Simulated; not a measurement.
# Li9S3N (Pm-3m): I_N, q = 0

Wanted: the geometry of I_N at charge 0 in Li9S3N (Pm-3m), and the states that it brings. We take a cell of 104 host atoms with 1 N taken out and 1 I put in.

Main program and level: unnamed code; plane-wave PAW DFT, PBEsol; relaxation and single points of a defect supercell.

### 1. The structure

The cell holds 104 atoms: 72 Li, 24 S, 7 N and 1 I. Cell: a = 10.909 Å, b = 10.909 Å, c = 10.909 Å, α = 90.0°, β = 90.0°, γ = 90.0°. It derives from Li9S3N (space group Pm-3m). Nearest the centre at fractional (0.500, 0.500, 0.500): I104 at 0.00 Å, Li3 at 2.05 Å, Li27 at 2.05 Å, Li19 at 2.05 Å, Li60 at 2.05 Å, Li93 at 2.05 Å, Li69 at 2.05 Å, Li44 at 2.05 Å.

Screening for the image-charge correction: ε∞ = 4.54, ε0 = 11.18, from a response run on this crystal (DFPT, PBEsol) at that run's own cell.

The cell's shortest repeat is 10.9 Å.

Spin is on, and the cell's moment is fixed at 2 μB.

### 2. Relaxing the atoms, PBEsol

Each atom starts 0.05 Å or so off its site in a random direction: a symmetric start keeps its symmetry, and would miss off-centre moves and Jahn–Teller distortions. Forces are taken at one point at (¼, ¼, ¼). The moment is locked at 2 μB to get this spin state; other moments, where tried, are runs of their own.

The input, q0_M2.relax/input.yaml:

```yaml
crystal:
  lattice:
    - [10.90945604, 0.0, 0.0]
    - [0.0, 10.90945604, 0.0]
    - [0.0, 0.0, 10.90945604]
  atoms:
    - { symbol: Li, position: [0.39151863, 0.10848137, 0.39151863] }
    - { symbol: Li, position: [0.10848137, 0.10848137, 0.10848137] }
    - { symbol: Li, position: [0.39151863, 0.39151863, 0.39151863] }
    - { symbol: Li, position: [0.10848137, 0.39151863, 0.10848137] }
    - { symbol: Li, position: [0.39151863, 0.10848137, 0.10848137] }
    - { symbol: Li, position: [0.39151863, 0.39151863, 0.10848137] }
    - { symbol: Li, position: [0.25, 0.25, 0.25] }
    - { symbol: Li, position: [0.10848137, 0.39151863, 0.39151863] }
    - { symbol: Li, position: [0.10848137, 0.10848137, 0.39151863] }
    - { symbol: S, position: [0.25, 0.25, 0.0] }
    - { symbol: S, position: [0.0, 0.25, 0.25] }
    - { symbol: S, position: [0.25, 0.0, 0.25] }
    - { symbol: "N", position: [0.0, 0.0, 0.0] }
    - { symbol: Li, position: [0.39151863, 0.10848137, 0.89151863] }
    - { symbol: Li, position: [0.10848137, 0.10848137, 0.60848137] }
    - { symbol: Li, position: [0.39151863, 0.39151863, 0.89151863] }
    - { symbol: Li, position: [0.10848137, 0.39151863, 0.60848137] }
    - { symbol: Li, position: [0.39151863, 0.10848137, 0.60848137] }
    - { symbol: Li, position: [0.39151863, 0.39151863, 0.60848137] }
    - { symbol: Li, position: [0.25, 0.25, 0.75] }
    - { symbol: Li, position: [0.10848137, 0.39151863, 0.89151863] }
    - { symbol: Li, position: [0.10848137, 0.10848137, 0.89151863] }
    - { symbol: S, position: [0.25, 0.25, 0.5] }
    - { symbol: S, position: [0.0, 0.25, 0.75] }
    - { symbol: S, position: [0.25, 0.0, 0.75] }
    - { symbol: "N", position: [0.0, 0.0, 0.5] }
    - { symbol: Li, position: [0.39151863, 0.60848137, 0.39151863] }
    - { symbol: Li, position: [0.10848137, 0.60848137, 0.10848137] }
    - { symbol: Li, position: [0.39151863, 0.89151863, 0.39151863] }
    - { symbol: Li, position: [0.10848137, 0.89151863, 0.10848137] }
    - { symbol: Li, position: [0.39151863, 0.60848137, 0.10848137] }
    - { symbol: Li, position: [0.39151863, 0.89151863, 0.10848137] }
    - { symbol: Li, position: [0.25, 0.75, 0.25] }
    - { symbol: Li, position: [0.10848137, 0.89151863, 0.39151863] }
    - { symbol: Li, position: [0.10848137, 0.60848137, 0.39151863] }
    - { symbol: S, position: [0.25, 0.75, 0.0] }
    - { symbol: S, position: [0.0, 0.75, 0.25] }
    - { symbol: S, position: [0.25, 0.5, 0.25] }
    - { symbol: "N", position: [0.0, 0.5, 0.0] }
    - { symbol: Li, position: [0.39151863, 0.60848137, 0.89151863] }
    - { symbol: Li, position: [0.10848137, 0.60848137, 0.60848137] }
    - { symbol: Li, position: [0.39151863, 0.89151863, 0.89151863] }
    - { symbol: Li, position: [0.10848137, 0.89151863, 0.60848137] }
    - { symbol: Li, position: [0.39151863, 0.60848137, 0.60848137] }
    - { symbol: Li, position: [0.39151863, 0.89151863, 0.60848137] }
    - { symbol: Li, position: [0.25, 0.75, 0.75] }
    - { symbol: Li, position: [0.10848137, 0.89151863, 0.89151863] }
    - { symbol: Li, position: [0.10848137, 0.60848137, 0.89151863] }
    - { symbol: S, position: [0.25, 0.75, 0.5] }
    - { symbol: S, position: [0.0, 0.75, 0.75] }
    - { symbol: S, position: [0.25, 0.5, 0.75] }
    - { symbol: "N", position: [0.0, 0.5, 0.5] }
    - { symbol: Li, position: [0.89151863, 0.10848137, 0.39151863] }
    - { symbol: Li, position: [0.60848137, 0.10848137, 0.10848137] }
    - { symbol: Li, position: [0.89151863, 0.39151863, 0.39151863] }
    - { symbol: Li, position: [0.60848137, 0.39151863, 0.10848137] }
    - { symbol: Li, position: [0.89151863, 0.10848137, 0.10848137] }
    - { symbol: Li, position: [0.89151863, 0.39151863, 0.10848137] }
    - { symbol: Li, position: [0.75, 0.25, 0.25] }
    - { symbol: Li, position: [0.60848137, 0.39151863, 0.39151863] }
    - { symbol: Li, position: [0.60848137, 0.10848137, 0.39151863] }
    - { symbol: S, position: [0.75, 0.25, 0.0] }
    - { symbol: S, position: [0.5, 0.25, 0.25] }
    - { symbol: S, position: [0.75, 0.0, 0.25] }
    - { symbol: "N", position: [0.5, 0.0, 0.0] }
    - { symbol: Li, position: [0.89151863, 0.10848137, 0.89151863] }
    - { symbol: Li, position: [0.60848137, 0.10848137, 0.60848137] }
    - { symbol: Li, position: [0.89151863, 0.39151863, 0.89151863] }
    - { symbol: Li, position: [0.60848137, 0.39151863, 0.60848137] }
    - { symbol: Li, position: [0.89151863, 0.10848137, 0.60848137] }
    - { symbol: Li, position: [0.89151863, 0.39151863, 0.60848137] }
    - { symbol: Li, position: [0.75, 0.25, 0.75] }
    - { symbol: Li, position: [0.60848137, 0.39151863, 0.89151863] }
    - { symbol: Li, position: [0.60848137, 0.10848137, 0.89151863] }
    - { symbol: S, position: [0.75, 0.25, 0.5] }
    - { symbol: S, position: [0.5, 0.25, 0.75] }
    - { symbol: S, position: [0.75, 0.0, 0.75] }
    - { symbol: "N", position: [0.5, 0.0, 0.5] }
    - { symbol: Li, position: [0.89151863, 0.60848137, 0.39151863] }
    - { symbol: Li, position: [0.60848137, 0.60848137, 0.10848137] }
    - { symbol: Li, position: [0.89151863, 0.89151863, 0.39151863] }
    - { symbol: Li, position: [0.60848137, 0.89151863, 0.10848137] }
    - { symbol: Li, position: [0.89151863, 0.60848137, 0.10848137] }
    - { symbol: Li, position: [0.89151863, 0.89151863, 0.10848137] }
    - { symbol: Li, position: [0.75, 0.75, 0.25] }
    - { symbol: Li, position: [0.60848137, 0.89151863, 0.39151863] }
    - { symbol: Li, position: [0.60848137, 0.60848137, 0.39151863] }
    - { symbol: S, position: [0.75, 0.75, 0.0] }
    - { symbol: S, position: [0.5, 0.75, 0.25] }
    - { symbol: S, position: [0.75, 0.5, 0.25] }
    - { symbol: "N", position: [0.5, 0.5, 0.0] }
    - { symbol: Li, position: [0.89151863, 0.60848137, 0.89151863] }
    - { symbol: Li, position: [0.60848137, 0.60848137, 0.60848137] }
    - { symbol: Li, position: [0.89151863, 0.89151863, 0.89151863] }
    - { symbol: Li, position: [0.60848137, 0.89151863, 0.60848137] }
    - { symbol: Li, position: [0.89151863, 0.60848137, 0.60848137] }
    - { symbol: Li, position: [0.89151863, 0.89151863, 0.60848137] }
    - { symbol: Li, position: [0.75, 0.75, 0.75] }
    - { symbol: Li, position: [0.60848137, 0.89151863, 0.89151863] }
    - { symbol: Li, position: [0.60848137, 0.60848137, 0.89151863] }
    - { symbol: S, position: [0.75, 0.75, 0.5] }
    - { symbol: S, position: [0.5, 0.75, 0.75] }
    - { symbol: S, position: [0.75, 0.5, 0.75] }
    - { symbol: I, position: [0.5, 0.5, 0.5] }
  host:
    repeats: [2, 2, 2]
    atoms:
      - { symbol: Li, position: [0.78303726, 0.21696274, 0.78303726] }
      - { symbol: Li, position: [0.21696274, 0.21696274, 0.21696274] }
      # ... 11 more atoms of the perfect host
basis:
  ecutwfc: 420
  xc_grid: 2
hamiltonian:
  xc: pbesol
kpoints:
  mp_grid: { grid: [1, 1, 1], shift: [0.25, 0.25, 0.25] }
magnetization:
  spin_polarized: true
  initial_magnetization: 2
  spin_locking: { lock_magnetization: hard }
scf:
  occupations: { method: fixed }
  max_iter: 100
output:
  forces: true
  charged_corrections:
    epsilon: 4.54
    static_epsilon: 11.18
    defect_position: [0.5, 0.5, 0.5]
relax:
  f_tol: 0.02
  max_steps: 80
  random_displacement: { amplitude: 0.05, seed: 9118 }
checkpoint:
  write: "../q0_M2.relax.run"
  compress: false
  write_wavefunctions: true
  write_every: 100000
```

On the command line:

```bash
dft run input.yaml --threads 4 --pin off --max-ram 7536MiB --backend cpu --events-out ev --progress --plain --runs-dir out
```

Numbers of over 12 decimals in the logs are rounded to 6 here.

What it wrote:

```text
[... repeated set-up lines and file paths are left out, and long positions are rounded to six places ...]
Engine: dft, x86_64-unknown-linux-gnu
Pseudopotentials: kind: paw
Pseudopotential: Li, paw, valence charge 3, recommended cutoff 420 eV (normal), Li.paw
Pseudopotential: S, paw, valence charge 6, recommended cutoff 420 eV (normal), S.paw
Pseudopotential: N, paw, valence charge 5, recommended cutoff 420 eV (normal), N.paw
Pseudopotential: I, paw, valence charge 17, recommended cutoff 420 eV (normal), I.paw
Functional definition: PBEsol
  exchange = pbesol_x
  correlation = pbesol_c
Crystal: 104 atoms, lattice volume = 1298.402 Å³
Basis set: ecut = 420 eV, 25413 PW (Γ), exchange–correlation on 150×150×150 points (8 copies of the dense FFT grid, shifted against one another)
Bands: 311, of which v1, the nominal top of the filled ones, is band 206 counted from 1 (205 counted from 0)
Symmetry: 1 space group operations
k-points: 1
Non-local potential: Li, projectors of the file, l = 0: 3, l = 1: 2, l = 2: 1
Non-local potential: S, projectors of the file, l = 0: 2, l = 1: 2, l = 2: 2
Non-local potential: N, projectors of the file, l = 0: 2, l = 1: 2, l = 2: 1
Non-local potential: I, projectors of the file, l = 0: 2, l = 1: 2, l = 2: 2, l = 3: 2
PAW form: soft (Blöchl's): semilocal exchange-correlation on the pseudo side does not see the compensation charge
PAW frozen core: S, regenerated for the run's functional, and the local potential with it (the file was generated under x = pbe(κ = 0.804, μ = 0.219515), c = pbe(β = 0.066725))
PAW frozen core: N, regenerated for the run's functional, and the local potential with it (the file was generated under x = pbe(κ = 0.804, μ = 0.219515), c = pbe(β = 0.066725))
PAW frozen core: I, regenerated for the run's functional, and the local potential with it (the file was generated under x = pbe(κ = 0.804, μ = 0.219515), c = pbe(β = 0.066725))
PAW one-centre angular grid: Li, 110 points (default); XC on 64 Gauss nodes
PAW one-centre angular grid: S, 110 points (default); XC on 64 Gauss nodes
PAW one-centre angular grid: N, 110 points (default); XC on 64 Gauss nodes
PAW one-centre angular grid: I, 590 points (default); XC on 64 Gauss nodes
Initial density: superposition of atomic densities (chi_scale 0.1, normalization cell, long waves kept (reshape's long-wave potential 0.06 eV rms))
Starting moments: Σ|m| = 2 μB on 104 of 104 sites
Initial wavefunctions: pseudopotential atomic-orbital guess
Functional: x = pbesol(κ = 0.804, μ = 0.123457), c = pbesol(β = 0.046)
SCF iter   1: F=—  HF=-46047.749887 eV  |F-HF|=—  |Δ(HF+E_count)|=         —  Δρ=2.13e-2 (↑1.88e-2 ↓2.13e-2)  dr2=4.88e1  dr2_m=6.12e-2  M=2.000 μB ∫|m|=2.002 μB  β_m=0.30  ethr=3.10e-3  ⟨swp⟩=6.0  Hψ=1814  notcnv=0  defer=202
preconditioner: auto → Resta (q_TF=auto, 2.253 Å⁻¹)  ε∞=3.2  [insulator: Δε(μ)=0.646 eV  Ē_g=11.010 eV  n_scr=250 (ndim 8)  ℏωp=16.4 eV  f_vac=0.000  ε∞_Penn≈3.2]
spin=Collinear: Resta preconditioning applied to the charge; magnetization (m = ρ↑ − ρ↓) channel mixes plain (no charge-response kernel on spin).
SCF iter   2: F=—  HF=-46037.895712 eV  |F-HF|=—  |Δ(HF+E_count)|=    9.85e0  Δρ=1.29e-2 (↑1.10e-2 ↓1.29e-2)  dr2=1.36e1  dr2_m=4.35e-2  M=2.000 μB ∫|m|=2.004 μB  β_m=0.43  ethr=3.10e-3  ⟨swp⟩=3.5  Hψ=910  notcnv=0  defer=204
SCF iter   3: F=—  HF=-46034.551867 eV  |F-HF|=—  |Δ(HF+E_count)|=    3.34e0  Δρ=6.54e-3 (↑5.99e-3 ↓6.54e-3)  dr2=2.71e0  dr2_m=1.32e-2  M=2.000 μB ∫|m|=2.027 μB  β_m=0.62  ethr=3.10e-3  ⟨swp⟩=3.0  Hψ=650  notcnv=0  defer=205
SCF iter   4: F=—  HF=-46033.878863 eV  |F-HF|=—  |Δ(HF+E_count)|=   6.73e-1  Δρ=1.10e-3 (↑1.10e-3 ↓1.08e-3)  dr2=8.85e-2  dr2_m=3.95e-4  M=2.000 μB ∫|m|=2.080 μB  β_m=0.71  ethr=6.58e-4  ⟨swp⟩=2.5  Hψ=794  notcnv=0  defer=205
SCF iter   5: F=—  HF=-46033.889066 eV  |F-HF|=—  |Δ(HF+E_count)|=   1.02e-2  Δρ=7.50e-4 (↑7.29e-4 ↓7.50e-4)  dr2=3.33e-2  dr2_m=4.84e-5  M=2.000 μB ∫|m|=2.084 μB  β_m=0.65  ethr=2.15e-5  ⟨swp⟩=3.5  Hψ=773  notcnv=0  defer=206
SCF iter   6: F=—  HF=-46033.885876 eV  |F-HF|=—  |Δ(HF+E_count)|=   3.19e-3  Δρ=2.83e-4 (↑2.72e-4 ↓2.83e-4)  dr2=4.36e-3  dr2_m=1.58e-5  M=2.000 μB ∫|m|=2.084 μB  β_m=0.66  ethr=8.09e-6  ⟨swp⟩=2.0  Hψ=635  notcnv=0  defer=206
SCF iter   7: F=—  HF=-46033.885456 eV  |F-HF|=—  |Δ(HF+E_count)|=   4.20e-4  Δρ=7.03e-5 (↑6.94e-5 ↓7.03e-5)  dr2=3.04e-4  dr2_m=5.44e-7  M=2.000 μB ∫|m|=2.084 μB  β_m=0.72  ethr=1.06e-6  ⟨swp⟩=2.0  Hψ=764  notcnv=0  defer=206
SCF iter   8: F=—  HF=-46033.885569 eV  |F-HF|=—  |Δ(HF+E_count)|=   1.13e-4  Δρ=2.24e-5 (↑2.22e-5 ↓2.24e-5)  dr2=4.03e-5  dr2_m=2.21e-7  M=2.000 μB ∫|m|=2.084 μB  β_m=0.77  ethr=7.39e-8  ⟨swp⟩=2.0  Hψ=629  notcnv=0  defer=206
SCF iter   9: F=—  HF=-46033.885580 eV  |F-HF|=—  |Δ(HF+E_count)|=   1.14e-5  Δρ=1.44e-5 (↑1.44e-5 ↓1.42e-5)  dr2=1.32e-5  dr2_m=1.42e-8  M=2.000 μB ∫|m|=2.084 μB  β_m=0.66  ethr=2.43e-9  ⟨swp⟩=4.5  Hψ=1346  notcnv=0
SCF iter  10: F=-46033.885578 eV  HF=-46033.885579 eV  |F-HF|=2.51e-7  |Δ(HF+E_count)|=   1.81e-6  Δρ=4.01e-6 (↑3.76e-6 ↓4.01e-6)  dr2=9.01e-7  dr2_m=1.02e-8  M=2.000 μB ∫|m|=2.084 μB  ethr=2.43e-9  ⟨swp⟩=4.0  Hψ=1284  notcnv=0
SCF 1 converged in 10 iterations: F = -46033.885578 eV  dr2 = 9.01e-7
  greatest PAW one-centre occupation: 1.000 electrons in one spin orbital (limit 2), on the Li atom at site 59 (counted from 0), in its partial waves of l = 0
relax step   1: F+E_penalty+E_count = -46033.88557835 eV  Δ(F+E_penalty+E_count) = +0.000e0 eV  max|allowed force component| = 3.365e0 eV/Å  Δτ_max = 0.0000 Å  (10 SCF iters, dr2 threshold 1.00e-5 eV, accepted)
[... the SCF cycles and remarks between the steps are left out from here to the last step ...]
relax step   2: F+E_penalty+E_count = -46039.32680505 eV  Δ(F+E_penalty+E_count) = -5.441e0 eV  max|allowed force component| = 1.452e0 eV/Å  Δτ_max = 0.1946 Å  (7 SCF iters, dr2 threshold 1.00e-4 eV, accepted)
relax step   3: F+E_penalty+E_count = -46041.48330578 eV  Δ(F+E_penalty+E_count) = -2.157e0 eV  max|allowed force component| = 4.015e-1 eV/Å  Δτ_max = 0.1949 Å  (7 SCF iters, dr2 threshold 1.00e-4 eV, accepted)
relax step   4: F+E_penalty+E_count = -46042.00184382 eV  Δ(F+E_penalty+E_count) = -5.185e-1 eV  max|allowed force component| = 6.058e-2 eV/Å  Δτ_max = 0.1905 Å  (8 SCF iters, dr2 threshold 1.23e-5 eV, accepted)
SCF iter   1: F=—  HF=-46042.011287 eV  |F-HF|=—  |Δ(HF+E_count)|=         —  Δρ=2.12e-4 (↑2.05e-4 ↓2.12e-4)  dr2=3.54e-3  dr2_m=4.60e-5  M=2.000 μB ∫|m|=2.243 μB  β_m=0.30  ethr=1.50e-5  ⟨swp⟩=6.0  Hψ=1023  notcnv=0  defer=205
SCF iter   2: F=—  HF=-46042.010937 eV  |F-HF|=—  |Δ(HF+E_count)|=   3.50e-4  Δρ=1.51e-4 (↑1.48e-4 ↓1.51e-4)  dr2=1.87e-3  dr2_m=2.39e-5  M=2.000 μB ∫|m|=2.243 μB  β_m=0.65  ethr=8.59e-7  ⟨swp⟩=1.0  Hψ=638  notcnv=0  defer=203
SCF iter   3: F=—  HF=-46042.010556 eV  |F-HF|=—  |Δ(HF+E_count)|=   3.81e-4  Δρ=5.80e-5 (↑5.80e-5 ↓5.17e-5)  dr2=2.04e-4  dr2_m=6.02e-7  M=2.000 μB ∫|m|=2.240 μB  β_m=0.57  ethr=4.54e-7  ⟨swp⟩=2.0  Hψ=715  notcnv=0  defer=203
SCF iter   4: F=—  HF=-46042.010512 eV  |F-HF|=—  |Δ(HF+E_count)|=   4.40e-5  Δρ=1.76e-5 (↑1.50e-5 ↓1.76e-5)  dr2=1.43e-5  dr2_m=3.42e-7  M=2.000 μB ∫|m|=2.240 μB  β_m=0.67  ethr=4.94e-8  ⟨swp⟩=2.0  Hψ=630  notcnv=0  defer=203
SCF iter   5: F=—  HF=-46042.009623 eV  |F-HF|=—  |Δ(HF+E_count)|=   8.90e-4  Δρ=5.01e-6 (↑4.00e-6 ↓5.01e-6)  dr2=9.36e-7  dr2_m=4.09e-8  M=2.000 μB ∫|m|=2.239 μB  β_m=0.79  ethr=3.46e-9  ⟨swp⟩=2.0  Hψ=680  notcnv=0  defer=203
SCF iter   6: F=—  HF=-46042.009623 eV  |F-HF|=—  |Δ(HF+E_count)|=   4.13e-7  Δρ=1.90e-6 (↑1.90e-6 ↓1.55e-6)  dr2=1.83e-7  dr2_m=2.31e-9  M=2.000 μB ∫|m|=2.239 μB  β_m=0.73  ethr=2.27e-10  ⟨swp⟩=2.0  Hψ=834  notcnv=0  defer=203
iter 7 did not close the SCF: its close was put off for a magnetic moment that had not settled (scf_convergence_deferred on its scf_iter line)
SCF iter   7: F=-46042.009623 eV  HF=-46042.009623 eV  |F-HF|=3.17e-8  |Δ(HF+E_count)|=  6.11e-10  Δρ=1.03e-6 (↑7.98e-7 ↓1.03e-6)  dr2=4.84e-8  dr2_m=5.58e-10  M=2.000 μB ∫|m|=2.239 μB  β_m=0.65  ethr=2.43e-11  ⟨swp⟩=4.0  Hψ=1344  notcnv=0
SCF iter   8: F=-46042.009623 eV  HF=-46042.009623 eV  |F-HF|=3.27e-10  |Δ(HF+E_count)|=   3.31e-9  Δρ=2.65e-7 (↑1.87e-7 ↓2.65e-7)  dr2=2.69e-9  dr2_m=1.36e-10  M=2.000 μB ∫|m|=2.239 μB  ethr=1.18e-11  ⟨swp⟩=1.0  Hψ=1260  notcnv=0
SCF 5 converged in 8 iterations: F = -46042.009623 eV  dr2 = 2.69e-9
relax step   5: F+E_penalty+E_count = -46042.00962316 eV  Δ(F+E_penalty+E_count) = -7.779e-3 eV  max|allowed force component| = 1.680e-2 eV/Å  Δτ_max = 0.0114 Å  (8 SCF iters, accepted)
NSCF: frozen V_eff on 1 k-points
the band table was solved once a step of the walk had ended and its energy, with any forces and stress, was formed, with the checks that follow a solve (2982 applications of the Hamiltonian). They found nothing against the state; [...]
SCF converged after 8 iterations
Stability checked in part: among states of this total moment the steps that led to this state did not find it unstable. No probe was made; neither looks for a lower state of another moment (fixed_total_moment; see scf.lower_state_search)
Magnetization: 2.0000 μB (207.0000 up, 205.0000 down)
Absolute magnetization: 2.2403 μB (∫|ρ↑−ρ↓|, with the PAW one-centre terms)
Spin contamination: 0.0051 ħ² per cell (⟨S²⟩ above its minimum at these occupations)
Per-site moments (μB) at R_I (Å): [(0.00392613, 0.840226), (0.00271001, 0.826338), (0.00662338, 0.972720), [... 101 left out ...]
Free energy (F): -46042.009623 eV
Harris-Foulkes:  -46042.009623 eV  (|F-HF|=3.27e-10)
Internal energy: -46042.009623 eV  (E = F + TS)
E sigma→0 (E₀):  -46042.009623 eV
Fermi energy:    6.720883 (↑ 6.720883, ↓ 3.896876) eV
--- Per-component energies (eV) ---
  E_band       = -6279.584037
  E_kinetic    = 5336.806409
  E_local      = -14644.298612  (includes V_loc(G=0)·N_el)
  E_nonlocal   = -1465.052264
  E_hartree    = 4919.188137
  E_xc         = -3676.162712
  E_vxc        = -3830.884427  (∫ρ·V_xc dr)
  E_paw        = -21027.967414  (= ΣΔE_a)
  E_vpaw       = -1514.533726  (= ΣTr[D̂ρ^β])
  E_aug_tail   = 0.001979  (compensation charges beyond the density's cutoff)
  E_ewald      = -15486.620763
  E_core_change = 2.095617  (= ΣΔE_core)
  E_smearing   = -0.000000  (= −TS)
  E_closure    = 0.000000  (closes the sum)
  Σ components = -46042.009623   (vs F -46042.009623, Δ=0.00e0)
--- Forces (eV/Å), atoms counted from 1 ---
  atom   1  Li    -0.00074689     0.00724083    -0.00404202
  atom   2  Li    -0.00566008    -0.00530328    -0.00477839
  atom   3  Li     0.00247305     0.00094913    -0.00193276
  [... 15 atoms left out ...]
  atom  19  Li     0.00318008     0.00166361    -0.00169835
  [... 7 atoms left out ...]
  atom  27  Li     0.00192989    -0.00055232    -0.00214365
  [... 16 atoms left out ...]
  atom  44  Li     0.00412118    -0.00286771    -0.00270957
  [... 6 atoms left out ...]
  atom  51  S      0.00645688    -0.00366383    -0.00368504
  [... 8 atoms left out ...]
  atom  60  Li    -0.00290270     0.00269615    -0.00239806
  [... 8 atoms left out ...]
  atom  69  Li    -0.00293705     0.00170595    -0.00537139
  [... 17 atoms left out ...]
  atom  87  Li    -0.00273981    -0.00148711    -0.00085227
  [... 5 atoms left out ...]
  atom  93  Li    -0.00208982    -0.00283251    -0.00367797
  [... 10 atoms left out ...]
  atom 104  I     -0.00212629    -0.00114570     0.01146574
  max |Σ_I F_I| component: 2.93e-5 eV/Å
--- Band table (eV) ---
  k-point 0 ↑: bands = ["-41.9383", "-41.9359", "-41.9358", "-41.9189", [... 303 left out ...] "11.9777", "12.0724", "12.0908", "12.0918"]
  k-point 0 ↓: bands = ["-41.9395", "-41.9371", "-41.9369", "-41.9165", [... 303 left out ...] "12.0706", "12.1116", "12.1345", "12.1354"]
--- Relaxed structure (5 steps of the walk, 5 accepted, 0 SCFs on fresh bases) ---
  F+E_penalty+E_count = -46042.00962316 eV   max|allowed force component| = 1.680e-2 eV/Å
  atoms:
    - { symbol: Li, position: [0.391779, 0.106800, 0.391518] }
    - { symbol: Li, position: [0.106290, 0.105982, 0.105859] }
    - { symbol: Li, position: [0.365560, 0.365658, 0.365421] }
    [... 15 atoms left out ...]
    - { symbol: Li, position: [0.366073, 0.366163, 0.634148] }
    [... 7 atoms left out ...]
    - { symbol: Li, position: [0.366145, 0.634558, 0.366178] }
    [... 16 atoms left out ...]
    - { symbol: Li, position: [0.365687, 0.633857, 0.633999] }
    [... 6 atoms left out ...]
    - { symbol: S, position: [0.245713, 0.499971, 0.754229] }
    [... 8 atoms left out ...]
    - { symbol: Li, position: [0.634616, 0.365982, 0.366171] }
    [... 8 atoms left out ...]
    - { symbol: Li, position: [0.633877, 0.365813, 0.634090] }
    [... 17 atoms left out ...]
    - { symbol: Li, position: [0.634160, 0.633978, 0.365475] }
    [... 5 atoms left out ...]
    - { symbol: Li, position: [0.634637, 0.634711, 0.634332] }
    [... 10 atoms left out ...]
    - { symbol: I, position: [0.500179, 0.500115, 0.499762] }
```

Run time: 2.5 min. Hardware: 4 threads of Intel Xeon Platinum 8223CL at 3.00GHz (Skylake/Cascade Lake), shared host; peak memory 4.2 GiB; 9.8 min of CPU time.

[end of part 1 of 2]

[Logs are printed without paths, hosts, clocks, repeated set-up lines and the standing remarks that a program may print on its own settings, such as how far it seeks lower states.]

[Hosts, paths, dates, database ids (printed as entryN), source tags and the programs' standing remarks are cut or masked in the printed files.]

[A defect's name tells the site on which it was built; relaxed atoms can leave that site.]

[For some hosts the program warned that the k-mesh of the response run may be too coarse for force constants and the static dielectric constant; such warnings are not shown here.]
